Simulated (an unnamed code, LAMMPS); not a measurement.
## A ladder of settings on liquid calcium in ammonia at 230 K (111 atoms)

One fixed geometry of liquid calcium in ammonia at 230 K (111 atoms) is solved on a ladder of settings. A setting counts as converged where the r.m.s. difference of forces stays under 1 % of the r.m.s. force.

Main program and level: unnamed code; Kohn-Sham DFT, PBE, PAW (set soft_2), plane waves.

This is a report of a sequence of runs, with most program output left out.

In doubt: the hybrid run may have settled on a false gap or state (step 9), so the values of those runs are not to be relied on.

## (1) Set-up

The cell holds 111 atoms: 27 N, 81 H and 3 Ca. Cell: a = 11.343 Å, b = 11.343 Å, c = 11.343 Å, α = 90.0°, β = 90.0°, γ = 90.0°. 27 NH3, 3 Ca placed at random, at 0.66 g/cm³; overlaps pushed apart, then 10 ps at 330 K with divalent ions of Li, Roberts, Chakravorty and Merz (J. Chem. Theory Comput. 9, 2733 (2013)); MMFF94 bonds, angles, torsions, charges and radii (Halgren, J. Comput. Chem. 17, 490 (1996)) in harmonic and 12-6 forms; charges of ions scaled by 0.5. Snapshot after 20 ps at 230 K and fixed volume.

Limits known from the start: The network of contacts between molecules at the start is that of the classical potential that made the cell, and needn't be the one that DFT or experiment would give. The functional has no dispersion term, which matters for the binding between molecules or layers. The density was typed from a rule of thumb and may lie off the real one at this temperature. The Brillouin zone is sampled at Γ only, in a cell whose shortest periodic width is 11 Å.

## (2) How the cell was made

A classical potential supplies the starting structure, since it reaches far longer times than DFT.

This step: classical MD, divalent ions of Li, Roberts, Chakravorty and Merz (J. Chem. Theory Comput. 9, 2733 (2013)); MMFF94 bonds, angles, torsions, charges and radii (Halgren, J. Comput. Chem. 17, 490 (1996)) in harmonic and 12-6 forms; charges of ions scaled by 0.5 (LAMMPS 22 Jul 2025 - Update 4).

Input file in.lmp:

```
# liquid calcium in ammonia
units real
atom_style full
boundary p p p
bond_style harmonic
angle_style harmonic
dihedral_style opls
improper_style harmonic
special_bonds lj 0 0 0.5 coul 0 0 0.75
read_data data.lmp
neigh_modify delay 0 every 1 check yes one 4000
comm_modify cutoff 12.0
timestep 0.5
thermo_style custom step time temp pe press density
thermo_modify norm yes
# push overlapping molecules apart
pair_style soft 2.6
pair_coeff * * 0.0
variable a equal ramp(1,60)
fix ad all adapt 1 pair soft a * * v_a
velocity all create 330 665564 mom yes dist gaussian
fix lim all nve/limit 0.03
fix lan all langevin 330 330 50 665565 zero yes
thermo 1000
run 3000 post no
unfix ad
pair_style lj/cut/coul/long 9.0
pair_modify mix arithmetic tail yes
pair_coeff 1 1 0.0721 3.4450   # N
pair_coeff 2 2 0.0100 1.2000   # H
pair_coeff 3 3 0.0979 2.9132   # Ca
kspace_style pppm 1.0e-4
thermo 100
minimize 1e-5 1e-3 300 3000
# [... 15 lines left out ...]
compute msd all msd com yes
thermo 5000
fix md all nvt temp 230 230 100
run 20000 post no
print "== T230: mean square displacement over the hold $(c_msd[4]:%.2f) A^2"
unfix md
uncompute msd
write_dump all custom T230.dump id type xs ys zs modify sort id
```

The run is started by

```bash
> lmp -in in.lmp -log none -nocite
```

The input also reads data.lmp (atoms, bonds and types; not printed here).

## (3) Plane-wave single point

This run is the reference for what follows, at a cutoff of 420 eV.

Input file input.yaml:

```yaml
crystal:
  lattice:
    - [11.34302, 0.0, 0.0]
    - [0.0, 11.34302, 0.0]
    - [0.0, 0.0, 11.34302]
  atoms:
    - { symbol: "N", position: [0.98192, 0.29052, 0.50511] }
    - { symbol: H, position: [0.97086, 0.21504, 0.46051] }
    - { symbol: H, position: [0.89345, 0.31892, 0.52113] }
    - { symbol: H, position: [0.01348, 0.34592, 0.44289] }
    - { symbol: "N", position: [0.04761, 0.19795, 0.94032] }
    - { symbol: H, position: [0.03007, 0.11036, 0.94475] }
    - { symbol: H, position: [0.13062, 0.19866, 0.90629] }
    - { symbol: H, position: [0.0505, 0.22144, 0.02817] }
    - { symbol: "N", position: [0.92918, 0.43079, 0.71581] }
    - { symbol: H, position: [0.8755, 0.49224, 0.75546] }
    - { symbol: H, position: [0.00736, 0.45102, 0.75868] }
    - { symbol: H, position: [0.94764, 0.45839, 0.63525] }
    - { symbol: "N", position: [0.19483, 0.23079, 0.31983] }
    - { symbol: H, position: [0.25198, 0.29233, 0.29128] }
    - { symbol: H, position: [0.12783, 0.27892, 0.36139] }
    - { symbol: H, position: [0.24137, 0.19459, 0.38604] }
    - { symbol: "N", position: [0.92737, 0.00937, 0.47949] }
    - { symbol: H, position: [0.94639, 0.00241, 0.56945] }
    - { symbol: H, position: [0.94603, 0.92726, 0.45009] }
    - { symbol: H, position: [0.99778, 0.05113, 0.4507] }
    - { symbol: "N", position: [0.20002, 0.2683, 0.70631] }
    - { symbol: H, position: [0.18955, 0.34933, 0.74513] }
    - { symbol: H, position: [0.27729, 0.27258, 0.66125] }
    - { symbol: H, position: [0.13499, 0.25718, 0.64201] }
    - { symbol: "N", position: [0.11252, 0.4819, 0.90776] }
    - { symbol: H, position: [0.05837, 0.52831, 0.96887] }
    - { symbol: H, position: [0.07763, 0.39681, 0.90583] }
    - { symbol: H, position: [0.18369, 0.46034, 0.95542] }
    - { symbol: "N", position: [0.6321, 0.02973, 0.5721] }
    - { symbol: H, position: [0.60717, 0.11357, 0.54691] }
    - { symbol: H, position: [0.70765, 0.01935, 0.52006] }
    - { symbol: H, position: [0.57274, 0.97592, 0.52938] }
    - { symbol: "N", position: [0.48582, 0.80872, 0.91635] }
    - { symbol: H, position: [0.47018, 0.78864, 0.83078] }
    - { symbol: H, position: [0.43154, 0.75409, 0.96887] }
    - { symbol: H, position: [0.4392, 0.8851, 0.92914] }
    - { symbol: "N", position: [0.05883, 0.03776, 0.6919] }
    - { symbol: H, position: [0.12969, 0.08495, 0.72251] }
    - { symbol: H, position: [0.104, 0.9756, 0.64203] }
    - { symbol: H, position: [0.03563, 0.99691, 0.76652] }
    - { symbol: "N", position: [0.528, 0.07913, 0.00929] }
    - { symbol: H, position: [0.54434, 0.99969, 0.04568] }
    - { symbol: H, position: [0.51612, 0.13272, 0.08157] }
    - { symbol: H, position: [0.44201, 0.0703, 0.98306] }
    - { symbol: "N", position: [0.57189, 0.26568, 0.78413] }
    - { symbol: H, position: [0.54625, 0.25339, 0.87012] }
    - { symbol: H, position: [0.6619, 0.25913, 0.78989] }
    - { symbol: H, position: [0.54685, 0.34779, 0.763] }
    - { symbol: "N", position: [0.86241, 0.75159, 0.70833] }
    - { symbol: H, position: [0.8309, 0.6918, 0.64891] }
    - { symbol: H, position: [0.83846, 0.83206, 0.6787] }
    - { symbol: H, position: [0.94822, 0.74469, 0.69135] }
    - { symbol: "N", position: [0.24895, 0.84077, 0.63716] }
    - { symbol: H, position: [0.27928, 0.75991, 0.66479] }
    - { symbol: H, position: [0.23146, 0.82336, 0.54959] }
    - { symbol: H, position: [0.3277, 0.88754, 0.63505] }
    - { symbol: "N", position: [0.34631, 0.63102, 0.33404] }
    - { symbol: H, position: [0.36275, 0.54648, 0.35732] }
    - { symbol: H, position: [0.25979, 0.63991, 0.32548] }
    - { symbol: H, position: [0.37219, 0.62729, 0.2493] }
    - { symbol: "N", position: [0.72483, 0.28994, 0.53707] }
    - { symbol: H, position: [0.73626, 0.20376, 0.50989] }
    - { symbol: H, position: [0.70425, 0.29451, 0.62141] }
    - { symbol: H, position: [0.6609, 0.32214, 0.48633] }
    - { symbol: "N", position: [0.45654, 0.8522, 0.44452] }
    - { symbol: H, position: [0.42659, 0.93604, 0.42508] }
    - { symbol: H, position: [0.5218, 0.8355, 0.38796] }
    - { symbol: H, position: [0.39978, 0.80312, 0.39728] }
    - { symbol: "N", position: [0.74306, 0.87767, 0.89362] }
    - { symbol: H, position: [0.79419, 0.87246, 0.96906] }
    - { symbol: H, position: [0.6643, 0.83286, 0.91605] }
    - { symbol: H, position: [0.78794, 0.8143, 0.84269] }
    - { symbol: "N", position: [0.3357, 0.03375, 0.83047] }
    - { symbol: H, position: [0.28189, 0.00404, 0.89716] }
    - { symbol: H, position: [0.30358, 0.1163, 0.79754] }
    - { symbol: H, position: [0.32412, 0.9718, 0.76878] }
    - { symbol: "N", position: [0.42358, 0.39287, 0.43933] }
    - { symbol: H, position: [0.45343, 0.3791, 0.52458] }
    [... 27 atom lines left out ...]
    - { symbol: H, position: [0.79158, 0.05358, 0.90333] }
    - { symbol: H, position: [0.85807, 0.18709, 0.91858] }
    - { symbol: H, position: [0.7205, 0.17474, 0.93968] }
    - { symbol: Ca, position: [0.57719, 0.02877, 0.79428] }
    - { symbol: Ca, position: [0.48781, 0.64763, 0.54322] }
    - { symbol: Ca, position: [0.92591, 0.20946, 0.71879] }
kpoints:
  mp_grid: { grid: [1, 1, 1] }
hamiltonian:
  xc: pbe
scf:
  occupations: { method: gaussian, width: 0.025 }
output:
  forces: true
  stress: true
  populations: true
  dos:
    method: { smearing: { sigma: 0.08 } }
    de: 0.1
    projected: { site_lists: { Ca: [Ca], H: [H], "N": ["N"] } }
  eigenvalues: true
  write_density: true
  write_potential: true
  volumetric_format: npy
  elf: true
```

The run is started by

```bash
> dft run input.yaml --threads 4 --pin off --max-ram 8192MiB --backend cpu --events-out ev --progress --plain --runs-dir out
```

Elapsed: 36 s, on 4 threads of Arm Neoverse N1, shared host; peak memory 1.4 GiB.

The program notes that the exchange-correlation potential is rough where the density is thin.

Numbers from this run:

```yaml
free_energy: -17129.6755 eV
free_energy_per_atom: -154.3214 eV/atom
scf_cycles: 22
pressure: 1.948 GPa
r_m_s_force_component: 0.711 eV/Å
longest_force: 3.669 eV/Å
fermi_energy: 2.029 eV
levels_partly_filled_by_over_2_per_cent: 2
spilling_of_the_projection: 0.02021
```

The r.m.s. force component of 0.71 eV/Å and the pressure of 1.9 GPa set the scale for the differences below.

## (4) Functional r2SCAN (500 eV)

The meta-GGA r2SCAN uses the kinetic energy density as well as the density and its gradient. Besides, the cutoff goes from 420 to 500 eV.

This step: Kohn-Sham DFT, r2SCAN, PAW (set soft_2), plane waves (unnamed code).

input.yaml, the sections that differ from step 3:

```yaml
hamiltonian:
  xc: r2scan
output:
  forces: true
  stress: true
  populations: true
  dos:
    method: { smearing: { sigma: 0.1 } }
    de: 0.1
    projected: { site_lists: { Ca: [Ca], H: [H], "N": ["N"] } }
  eigenvalues: true
# crystal, kpoints, scf: as in step 3
```

The job ended after 2.2 min (4 threads; peak memory 3.9 GiB).

Forces differ from the reference by 196 meV/Å r.m.s., 28 % of their size; the pressure by -1.5 GPa. It took 2.2 min and 21 cycles; the reference's time can't be set against it, since the two runs asked for unlike analyses.

## (5) Accuracy high

The program's preset is set to high. The cutoff stays at 420 eV, so this doesn't test the plane-wave basis.

This step: Kohn-Sham DFT, PBE, PAW (set soft_2), plane waves (unnamed code).

Edit input.yaml of step 4 so:

```diff
@@ -10,3 +10,3 @@
 hamiltonian:
-  xc: r2scan
+  xc: pbe
 scf:
@@ -22 +22,2 @@
   eigenvalues: true
+accuracy: high
```

Run time: 44 s. Hardware: 4 threads; peak memory 1.5 GiB; 2.8 min of CPU time.

Forces differ from the reference by 0.019 meV/Å r.m.s., 0.0027 % of their size, well within a tolerance of 1 %.

## (6) Cutoff 300 eV

The basis is cut, and this run measures the price in accuracy. It goes from 420 to 300 eV.

input.yaml, the sections that differ from step 5:

```yaml
output:
  forces: true
  stress: true
  populations: intrinsic
  dos:
    method: { smearing: { sigma: 0.15 } }
    de: 0.1
    projected: { site_lists: { Ca: [Ca], H: [H], "N": ["N"] } }
  eigenvalues: true
basis:
  ecutwfc: "300 eV"
# crystal, kpoints, hamiltonian, scf: as in step 5
# accuracy: removed
```

Wall time 24 s (4 threads); peak memory 0.99 GiB.

The program notes that the cutoff lies under the one recommended for these potentials.

Forces differ from the reference by 31 meV/Å r.m.s., 4.4 % of their size, over a tolerance of 1 %; the energy by +97 meV/atom and the pressure by +0.087 GPa. The setting is coarser than the default on purpose.

## (7) Cutoff 200 eV

A lower cutoff means fewer plane waves; the question is what that does to the forces. It goes from 420 to 200 eV.

Edit input.yaml of step 6 so:

```diff
@@ -16,3 +16,3 @@
   stress: true
-  populations: intrinsic
+  populations: true
   dos:
@@ -23,2 +23,2 @@
 basis:
-  ecutwfc: "300 eV"
+  ecutwfc: "200 eV"
```

Run time: 15 s. Hardware: 4 threads; peak memory 0.65 GiB; 56 s of CPU time.

Forces differ from the reference by 219 meV/Å r.m.s., 31 % of their size, far over a tolerance of 1 %; the energy by +949 meV/atom and the pressure by -1.0 GPa. The setting is coarser than the default on purpose.

## (8) Dispersion D3(BJ)+ATM

Semilocal functionals miss long-range dispersion, so a term for it is added. Such a term doesn't depend on the density, so the levels stay.

This step: Kohn-Sham DFT, PBE+D3(BJ) with three-body term, PAW (set soft_2), plane waves (unnamed code).

Edit input.yaml of step 7 so:

```diff
@@ -11,2 +11,3 @@
   xc: pbe
+  dispersion: d3bjatm
 scf:
@@ -16,3 +17,3 @@
   stress: true
-  populations: true
+  populations: intrinsic
   dos:
@@ -22,3 +23 @@
   eigenvalues: true
-basis:
-  ecutwfc: "200 eV"
```

Wall time 37 s (4 threads); peak memory 1.4 GiB.

Forces differ from the reference by 6.6 meV/Å r.m.s., 0.92 % of their size; the pressure by -0.43 GPa.

## (9) Functional HSE06

HSE06 mixes in a quarter of exact exchange at short range, which counters self-interaction, at a higher cost.

This step: Kohn-Sham DFT, HSE06, PAW (set soft_2), plane waves (unnamed code).

input.yaml, the sections that differ from step 8:

```yaml
hamiltonian:
  xc: hse06
output:
  forces: true
  stress: true
  populations: true
  dos:
    method: { smearing: { sigma: 0.08 } }
    de: 0.1
    projected: { site_lists: { Ca: [Ca], H: [H], "N": ["N"] } }
  eigenvalues: true
# crystal, kpoints, scf: as in step 8
```

Run time: 21 min. Hardware: 4 threads; peak memory 3 GiB.

The program notes that the gap may close elsewhere in the zone, the gap was narrow in the semilocal warm-up, the exchange threshold is loose for the stress and the SCF threshold is loose for the stress. Further notices: frontier gap under zero transfer term shift.

Forces differ from the reference by 252 meV/Å r.m.s., 35 % of their size; the pressure by -1.4 GPa. It took 21 min and 73 cycles; the reference's time can't be set against it, since the two runs asked for unlike analyses.

Read from the output:

```
free energy                                      : -17131.2141 eV
free energy per atom                             : -154.3353 eV/atom
SCF cycles                                       : 73
pressure                                         : 0.5878 GPa
r.m.s. force component                           : 0.7151 eV/Å
longest force                                    : 3.941 eV/Å
Fermi energy                                     : 2.177 eV
spacing of highest filled and lowest empty level : 0.1306 eV
spilling of the projection                       : 0.02081
```

Length of the force by element:

```csv
element,coordination,atoms,mean length of the force (eV/Å),spread,least,most
Ca,all,3,0.602,0.105,0.464,0.716
H,all,81,0.935,0.447,0.161,2.56
N,all,27,1.59,0.717,0.187,3.94
```

Löwdin charges by element (they lack the spilled electrons, 0.046 e an atom on average):

```csv
element,coordination,atoms,mean charge (e),spread,least,most
Ca,all,3,1.51,0.0259,1.47,1.53
H,all,81,0.282,0.0236,0.209,0.325
N,all,27,-0.824,0.0297,-0.874,-0.763
```

Density of states as counts of states in windows of 1 eV (from the Fermi level), total and the larger projections:

```csv
from (eV),to (eV),total,N p,H s,N s
-18,-14,0.0,0.0,0.0,0.0
-14,-13,1.9,1.2,0.6,0.0
-13,-12,35.6,23.0,11.9,0.1
-12,-11,47.5,31.3,15.4,0.1
-11,-10,23.0,15.3,7.4,0.0
-10,-9,0.0,0.0,0.0,0.0
-9,-8,10.0,8.3,0.3,0.9
-8,-7,20.6,17.6,0.6,1.9
-7,-6,22.3,19.6,0.4,1.8
-6,-5,1.2,1.0,0.0,0.1
-5,-2,0.0,0.0,0.0,0.0
-2,-1,2.0,0.0,0.8,0.5
-1,0,3.7,0.2,1.2,0.5
0,1,15.4,0.8,4.8,1.6
1,2,30.7,1.4,7.6,2.3
2,3,29.8,1.7,6.8,1.6
3,4,32.9,3.0,8.5,1.0
4,5,39.8,3.9,10.5,1.0
```

The curve was stored every 0.10 eV, coarse against its broadening of 0.08 eV, so these counts are rough.

Between -26 and -18 eV lie 54 more states.

The stored curve holds about 222 of the 246 electrons; the rest, give or take the few that broadening carries across the Fermi level, lie in deeper levels below its range.

The levels nearest the highest filled one (over half full), pooled over k-points and spins:

```csv
level less the highest filled one (eV),occupation
-6.17,2
-6.05,2
-5.95,2
-1.34,2
-0.106,2
0,2
0.131,0
0.173,0
0.324,0
0.403,0
0.736,0
0.855,0
```

## (10) What each setting buys

Each row is set against the plane-wave reference (Kohn-Sham DFT, PBE, PAW (set soft_2), plane waves; r.m.s. force component 0.711 eV/Å). Energies are set beside the reference only for runs with its functional, potentials and electron count. The program adds a Pulay correction for the finite basis to its stress, so pressure follows the cutoff otherwise than in a code without one. Times are for 4 threads of Arm Neoverse N1, shared host. The reference's time includes ELF and grids, which some other runs skip.

```csv
run,"Δ force, r.m.s. (meV/Å)",share of r.m.s. force (%),Δ energy (meV/atom),Δ pressure (GPa),cycles,time,host memory (GiB)
reference,-,-,-,-,22,36 s,1.4
functional r2SCAN (500 eV),196,27.6,-,-1.46,21,2.2 min,3.9
accuracy high,0.019,0.0027,0,0,29,44 s,1.5
cutoff 300 eV,31.4,4.42,97.0,0.087,23,24 s,0.99
cutoff 200 eV,219,30.8,949,-1.05,27,15 s,0.65
dispersion D3(BJ)+ATM,6.56,0.922,-,-0.434,22,37 s,1.4
functional HSE06,252,35.4,-,-1.36,73,21 min,3.0
```

(Continued in part 2 of 2.)

[Logs are printed without paths, hosts, clocks, repeated set-up lines and the standing remarks that a program may print on its own settings, such as how far it seeks lower states.]

[Hosts, paths, dates, database ids (printed as entryN), source tags and the programs' standing remarks are cut or masked in the printed files.]

[The MMFF94 radii named for the starting cell were scaled by 0.96; in molecules described by MMFF94, hydrogen bound to N, O or S took a small fixed 12-6 site in their place.]
